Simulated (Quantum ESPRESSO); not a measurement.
# NaH (Fm-3m): phonons against volume, part 2 of 8

Aim: how the vibrations of NaH shift with volume, and the expansion that follows.

Quantum ESPRESSO 7.5; DFT PBEsol, scalar-relativistic, plane waves, GBRV ultrasoft pseudopotentials.

So far. Step 2 (Probe on a coarse mesh): The start is under -1.0 GPa at this level and looks like an insulator or semiconductor on this mesh.

### Step 3. Finding the static equilibrium

Phonons are second derivatives about a minimum, so cell and atoms are relaxed first, inside the symmetry of the start.

relax.in

```
&control
   calculation = 'vc-relax'
   prefix = 'x'
   outdir = './tmp'
   pseudo_dir = './pseudo'
   tprnfor = .true.
   tstress = .true.
   forc_conv_thr = 2.0d-05
   etot_conv_thr = 1.0d-07
   nstep = 40
/
&system
   ibrav = 0
   nat = 2
   ntyp = 2
   ecutwfc = 45.0
   ecutrho = 270.0
   occupations = 'fixed'
   nbnd = 7
/
&electrons
   conv_thr = 1.0d-11
   mixing_beta = 0.7
   electron_maxstep = 100
/
&ions
/
&cell
   press_conv_thr = 0.1
/
ATOMIC_SPECIES
 Na     22.9898  Na.upf
 H       1.0080  H.upf
CELL_PARAMETERS angstrom
     0.000000000    2.440000000    2.440000000
     2.440000000    0.000000000    2.440000000
     2.440000000    2.440000000    0.000000000
ATOMIC_POSITIONS crystal
 Na     0.000000000   0.000000000   0.000000000
 H      0.500000000   0.500000000   0.500000000
K_POINTS automatic
 8 8 8 0 0 0
```

Started as:

```console
> OMP_NUM_THREADS=1 mpirun -n 8 pw.x -nk 8 -in relax.in > relax.out
```

What it wrote:

```text
[banner, memory and clock lines left out]
Program PWSCF v.7.5

     Message from routine setup:
     using ibrav=0 with symmetry is DISCOURAGED, use correct ibrav instead

     G-vector sticks info

     bravais-lattice index     =            0
     lattice parameter (alat)  =       6.5208  a.u.
     unit-cell volume          =     196.0632 (a.u.)^3
     number of atoms/cell      =            2
     number of atomic types    =            2
     number of electrons       =        10.00
     number of Kohn-Sham states=            7
     kinetic-energy cutoff     =      45.0000  Ry
     charge density cutoff     =     270.0000  Ry
     scf convergence threshold =      1.0E-11
     mixing beta               =       0.7000
     number of iterations used =            8  plain     mixing
     energy convergence thresh.=      1.0E-07
     force convergence thresh. =      2.0E-05
     press convergence thresh. =      1.0E-01
     Exchange-correlation= SLA  PW   PSX  PSC
                           (   1   4  10   8   0   0   0)
     nstep                     =           40

     celldm(1)=   6.520842  celldm(2)=   0.000000  celldm(3)=   0.000000
     celldm(4)=   0.000000  celldm(5)=   0.000000  celldm(6)=   0.000000

     crystal axes: (cart. coord. in units of alat)
               a(1) = (   0.000000   0.707107   0.707107 )
               a(2) = (   0.707107   0.000000   0.707107 )
               a(3) = (   0.707107   0.707107   0.000000 )

     reciprocal axes: (cart. coord. in units 2 pi/alat)
               b(1) = ( -0.707107  0.707107  0.707107 )
               b(2) = (  0.707107 -0.707107  0.707107 )
               b(3) = (  0.707107  0.707107 -0.707107 )

     PseudoPot. # 1 for Na read from file:
     ./pseudo/Na.upf
     Pseudo is Ultrasoft, Zval =  9.0
     Using radial grid of  819 points,  5 beta functions with:
                l(1) =   0
                l(2) =   0
                l(3) =   1
                l(4) =   1
                l(5) =   2
     Q(r) pseudized with  8 coefficients,  rinner =    1.250   1.250   1.250
                                                       1.250   1.250

     PseudoPot. # 2 for H  read from file:
     ./pseudo/H.upf
     Pseudo is Ultrasoft, Zval =  1.0
     Using radial grid of  615 points,  2 beta functions with:
                l(1) =   0
                l(2) =   0
     Q(r) pseudized with  8 coefficients,  rinner =    0.700

     atomic species   valence    mass     pseudopotential
     Na                9.00    22.98980     Na( 1.00)
     H                 1.00     1.00800     H ( 1.00)

     48 Sym. Ops., with inversion, found

   Cartesian axes

     site n.     atom                  positions (alat units)
         1        Na     tau(   1) = (   0.0000000   0.0000000   0.0000000  )
         2        H      tau(   2) = (   0.7071068   0.7071068   0.7071068  )

     number of k points=    29
                       cart. coord. in units 2pi/alat
        k(    1) = (   0.0000000   0.0000000   0.0000000), wk =   0.0039062
        k(    2) = (   0.0883883   0.0883883  -0.0883883), wk =   0.0312500
        k(    3) = (   0.1767767   0.1767767  -0.1767767), wk =   0.0312500
        k(    4) = (   0.2651650   0.2651650  -0.2651650), wk =   0.0312500
        k(    5) = (  -0.3535534  -0.3535534   0.3535534), wk =   0.0156250
        k(    6) = (   0.1767767   0.0000000   0.0000000), wk =   0.0234375
        k(    7) = (   0.2651650   0.0883883  -0.0883883), wk =   0.0937500
        k(    8) = (   0.3535534   0.1767767  -0.1767767), wk =   0.0937500
        k(    9) = (  -0.2651650  -0.4419417   0.4419417), wk =   0.0937500
        k(   10) = (  -0.1767767  -0.3535534   0.3535534), wk =   0.0937500
        k(   11) = (  -0.0883883  -0.2651650   0.2651650), wk =   0.0937500
        k(   12) = (   0.0000000  -0.1767767   0.1767767), wk =   0.0468750
        k(   13) = (   0.3535534   0.0000000   0.0000000), wk =   0.0234375
        k(   14) = (   0.4419417   0.0883883  -0.0883883), wk =   0.0937500
        k(   15) = (  -0.1767767  -0.5303301   0.5303301), wk =   0.0937500
        k(   16) = (  -0.0883883  -0.4419417   0.4419417), wk =   0.0937500
[...]
Dense  grid:    14649 G-vectors     FFT dimensions: (  36,  36,  36)

     Smooth grid:     7943 G-vectors     FFT dimensions: (  27,  27,  27)

     Initial potential from superposition of free atoms

     starting charge       9.9936, renormalised to      10.0000
     Starting wfcs are    6 randomized atomic wfcs +    1 random wfcs

     per-process dynamical memory:    18.5 Mb

     Self-consistent Calculation

     iteration #  1     ecut=    45.00 Ry     beta= 0.70
     Davidson diagonalization with overlap
     ethr =  1.00E-02,  avg # of iterations =  4.6

     Threshold (ethr) on eigenvalues was too large:
     Diagonalizing with lowered threshold

     Davidson diagonalization with overlap
     ethr =  8.33E-04,  avg # of iterations =  1.0

     total energy              =     -96.32943759 Ry
     estimated scf accuracy    <       0.08273417 Ry

     iteration #  2     ecut=    45.00 Ry     beta= 0.70
     Davidson diagonalization with overlap
     ethr =  8.27E-04,  avg # of iterations =  1.9

     total energy              =     -96.34221546 Ry
     estimated scf accuracy    <       0.00163356 Ry

     iteration #  3     ecut=    45.00 Ry     beta= 0.70
     Davidson diagonalization with overlap
     ethr =  1.63E-05,  avg # of iterations =  2.7

     total energy              =     -96.34256429 Ry
     estimated scf accuracy    <       0.00007579 Ry

     iteration #  4     ecut=    45.00 Ry     beta= 0.70
     Davidson diagonalization with overlap
     ethr =  7.58E-07,  avg # of iterations =  3.2

     total energy              =     -96.34257952 Ry
     estimated scf accuracy    <       0.00000681 Ry

     iteration #  5     ecut=    45.00 Ry     beta= 0.70
     Davidson diagonalization with overlap
     ethr =  6.81E-08,  avg # of iterations =  2.0

     total energy              =     -96.34258012 Ry
     estimated scf accuracy    <       0.00000008 Ry

     iteration #  6     ecut=    45.00 Ry     beta= 0.70
     Davidson diagonalization with overlap
     ethr =  8.06E-10,  avg # of iterations =  2.2

     total energy              =     -96.34258014 Ry
     estimated scf accuracy    <          2.8E-09 Ry

     iteration #  7     ecut=    45.00 Ry     beta= 0.70
     Davidson diagonalization with overlap
     ethr =  2.80E-11,  avg # of iterations =  2.0

     total energy              =     -96.34258014 Ry
     estimated scf accuracy    <          3.6E-11 Ry

     iteration #  8     ecut=    45.00 Ry     beta= 0.70
[...]
l(1) =   0
                l(2) =   0
                l(3) =   1
                l(4) =   1
                l(5) =   2
     Q(r) pseudized with  8 coefficients,  rinner =    1.250   1.250   1.250
                                                       1.250   1.250

     PseudoPot. # 2 for H  read from file:
     ./pseudo/H.upf
     Pseudo is Ultrasoft, Zval =  1.0
     Using radial grid of  615 points,  2 beta functions with:
                l(1) =   0
                l(2) =   0
     Q(r) pseudized with  8 coefficients,  rinner =    0.700

     atomic species   valence    mass     pseudopotential
     Na                9.00    22.98980     Na( 1.00)
     H                 1.00     1.00800     H ( 1.00)

     48 Sym. Ops., with inversion, found

   Cartesian axes

     site n.     atom                  positions (alat units)
         1        Na     tau(   1) = (   0.0000000  -0.0000000  -0.0000000  )
         2        H      tau(   2) = (   0.6946597   0.6946597   0.6946597  )

     number of k points=    29
                       cart. coord. in units 2pi/alat
[...]
k(   22) = (   0.3598884   0.1799442   0.0000000), wk =   0.0937500
        k(   23) = (  -0.2699163  -0.4498605   0.6298048), wk =   0.1875000
        k(   24) = (  -0.1799442  -0.3598884   0.5398326), wk =   0.0937500
        k(   25) = (  -0.1799442  -0.5398326   0.7197769), wk =   0.0937500
        k(   26) = (  -0.0899721  -0.4498605   0.6298048), wk =   0.1875000
        k(   27) = (   0.0000000  -0.3598884   0.5398326), wk =   0.0937500
        k(   28) = (  -0.7197769   0.1799442  -0.0000000), wk =   0.0468750
        k(   29) = (  -0.7197769   0.3598884  -0.0000000), wk =   0.0234375

     Dense  grid:    13851 G-vectors     FFT dimensions: (  36,  36,  36)

     Smooth grid:     7631 G-vectors     FFT dimensions: (  27,  27,  27)

     Initial potential from superposition of free atoms

     starting charge       9.9936, renormalised to      10.0000
     Starting wfcs are    6 randomized atomic wfcs +    1 random wfcs

     per-process dynamical memory:    19.3 Mb

     Self-consistent Calculation

[...]
c_bands:  1 eigenvalues not converged
[...]
total energy              =     -96.34258198 Ry
[...]
iteration #  3     ecut=    45.00 Ry     beta= 0.70
     Davidson diagonalization with overlap
     ethr =  1.56E-05,  avg # of iterations =  2.0

     total energy              =     -96.34294787 Ry
     estimated scf accuracy    <       0.00007658 Ry

     iteration #  4     ecut=    45.00 Ry     beta= 0.70
     Davidson diagonalization with overlap
     ethr =  7.66E-07,  avg # of iterations =  2.0

     total energy              =     -96.34296351 Ry
     estimated scf accuracy    <       0.00000671 Ry

     iteration #  5     ecut=    45.00 Ry     beta= 0.70
     Davidson diagonalization with overlap
     ethr =  6.71E-08,  avg # of iterations =  2.0

     total energy              =     -96.34296413 Ry
     estimated scf accuracy    <       0.00000006 Ry

     iteration #  6     ecut=    45.00 Ry     beta= 0.70
     Davidson diagonalization with overlap
     ethr =  5.96E-10,  avg # of iterations =  2.0

     total energy              =     -96.34296415 Ry
     estimated scf accuracy    <          1.5E-09 Ry

     iteration #  7     ecut=    45.00 Ry     beta= 0.70
     Davidson diagonalization with overlap
     ethr =  1.47E-11,  avg # of iterations =  2.0

     total energy              =     -96.34296415 Ry
     estimated scf accuracy    <          8.9E-12 Ry

     iteration #  8     ecut=    45.00 Ry     beta= 0.70
     Davidson diagonalization with overlap
     ethr =  1.00E-13,  avg # of iterations =  2.2

     total energy              =     -96.34296415 Ry
     estimated scf accuracy    <          1.7E-12 Ry

     iteration #  9     ecut=    45.00 Ry     beta= 0.70
     Davidson diagonalization with overlap
     ethr =  1.00E-13,  avg # of iterations =  1.0

     total energy              =     -96.34296415 Ry
     estimated scf accuracy    <          1.2E-13 Ry

     iteration # 10     ecut=    45.00 Ry     beta= 0.70
     Davidson diagonalization with overlap
     ethr =  1.00E-13,  avg # of iterations =  1.0

     End of self-consistent calculation

          k = 0.0000 0.0000 0.0000 (   941 PWs)   bands (ev):

[...]
k = 0.0900 0.0900-0.0900 (   932 PWs)   bands (ev):

[...]
k = 0.1799 0.1799-0.1799 (   941 PWs)   bands (ev):

[...]
k = 0.2699 0.2699-0.2699 (   941 PWs)   bands (ev):

[...]
k = 0.1799-0.0000 0.0000 (   937 PWs)   bands (ev):

[...]
k = 0.2699 0.0900-0.0900 (   945 PWs)   bands (ev):

[...]
k = 0.3599 0.1799-0.1799 (   956 PWs)   bands (ev):

[...]
k = 0.0000-0.1799 0.1799 (   941 PWs)   bands (ev):

[...]
k = 0.3599-0.0000 0.0000 (   950 PWs)   bands (ev):

[...]
k = 0.4499 0.0900-0.0900 (   953 PWs)   bands (ev):

[...]
k =-0.1799-0.5398 0.5398 (   948 PWs)   bands (ev):

[...]
k =-0.0900-0.4499 0.4499 (   953 PWs)   bands (ev):

[...]
k = 0.0000-0.3599 0.3599 (   959 PWs)   bands (ev):

[...]
k = 0.5398-0.0000 0.0000 (   950 PWs)   bands (ev):

[...]
k =-0.0900-0.6298 0.6298 (   959 PWs)   bands (ev):

[...]
k =-0.0000-0.5398 0.5398 (   955 PWs)   bands (ev):

[...]
k =-0.7198 0.0000-0.0000 (   950 PWs)   bands (ev):

[...]
k = 0.3599 0.1799 0.0000 (   947 PWs)   bands (ev):

   -49.1764 -21.2914 -21.2547 -21.2425  -1.3167   7.6478   9.8862

          k =-0.2699-0.4499 0.6298 (   945 PWs)   bands (ev):

   -49.1742 -21.3104 -21.2654 -21.2481  -0.3302   6.0725   8.7424

          k =-0.1799-0.3599 0.5398 (   948 PWs)   bands (ev):

   -49.1733 -21.3186 -21.2686 -21.2512   0.2536   5.1645   8.4944

          k =-0.1799-0.5398 0.7198 (   944 PWs)   bands (ev):

   -49.1733 -21.3096 -21.2683 -21.2584  -0.0405   6.2280   8.7895

          k =-0.0900-0.4499 0.6298 (   949 PWs)   bands (ev):

   -49.1724 -21.3070 -21.2831 -21.2608   0.5652   5.9397   7.3874

          k = 0.0000-0.3599 0.5398 (   944 PWs)   bands (ev):

   -49.1728 -21.3028 -21.2875 -21.2554   0.3994   6.2349   6.9915

          k =-0.7198 0.1799-0.0000 (   952 PWs)   bands (ev):

   -49.1720 -21.3147 -21.2740 -21.2667   0.6743   5.5764   8.4254

          k =-0.7198 0.3599-0.0000 (   952 PWs)   bands (ev):

   -49.1720 -21.2943 -21.2943 -21.2678   0.7707   6.6353   6.6353

     highest occupied, lowest unoccupied level (ev):     0.7707    4.3730

!    total energy              =     -96.34296415 Ry
     estimated scf accuracy    <          3.8E-15 Ry

     The total energy is the sum of the following terms:
     one-electron contribution =     -78.43111647 Ry
     hartree contribution      =      40.55725752 Ry
     xc contribution           =     -14.80527828 Ry
     ewald contribution        =     -43.66382693 Ry

     convergence has been achieved in  10 iterations

     Forces acting on atoms (cartesian axes, Ry/au):

     atom    1 type  1   force =     0.00000000    0.00000000    0.00000000
     atom    2 type  2   force =     0.00000000    0.00000000    0.00000000

     Total force =     0.000000     Total SCF correction =     0.000000

     Computing stress (Cartesian axis) and pressure

          total   stress  (Ry/bohr**3)                   (kbar)     P=        0.02
   0.00000012  -0.00000000   0.00000000            0.02       -0.00        0.00
  -0.00000000   0.00000012   0.00000000           -0.00        0.02        0.00
   0.00000000   0.00000000   0.00000012            0.00        0.00        0.02

     XML data file, charge density, pseudopotentials, collected wavefunctions
```

The job ended after 11 s (8 MPI ranks of Intel Xeon at 2.70GHz, shared host).

Step by step:

```csv
step,energy less that of the first step (eV),largest force (eV/Å),volume (Å³)
1,0.0000,0.0000,29.05
2,-0.0012,0.0000,28.88
3,-0.0027,0.0000,28.63
4,-0.0044,0.0000,28.25
5,-0.0056,0.0000,27.68
6,-0.0057,0.0000,27.54
7,-0.0057,0.0000,27.55
8,-0.0052,0.0000,27.55
```

```csv
"conventional cell, symmetrised",before,after,change
a (Å),4.880,4.794,-1.8 %
b (Å),4.880,4.794,-1.8 %
c (Å),4.880,4.794,-1.8 %
volume (Å³/atom),14.53,13.77,-5.2 %
```

Final coordinates:

```cif
data_structure
_symmetry_space_group_name_H-M 'P 1'
_symmetry_Int_Tables_number 1
_cell_length_a 3.3899
_cell_length_b 3.3899
_cell_length_c 3.3899
_cell_angle_alpha 60.000
_cell_angle_beta 60.000
_cell_angle_gamma 60.000
_cell_volume 27.55
loop_
_atom_site_label
_atom_site_type_symbol
_atom_site_fract_x
_atom_site_fract_y
_atom_site_fract_z
_atom_site_occupancy
Na1 Na 0.00000 0.00000 0.00000 1
H2 H 0.50000 0.50000 0.50000 1
```

Numbers from this step:

```
volume per atom   : 13.77 Å³
pressure          : 0.002 GPa
gap on the k-mesh : 3.602 eV
```

After the last step pw.x solved the final cell once more on a basis chosen for it, which moves the energy without moving the atoms.

(Continued in part 3 of 8.)

[Logs are printed without paths, hosts, clocks, repeated set-up lines and the standing remarks that a program may print on its own settings, such as how far it seeks lower states.]

[Hosts, paths, dates, database ids (printed as entryN), source tags and the programs' standing remarks are cut or masked in the printed files.]

[A step with changed settings may run another functional than the one named; its input shows which.]

[Of the runs on displaced cells, only some may be shown.]
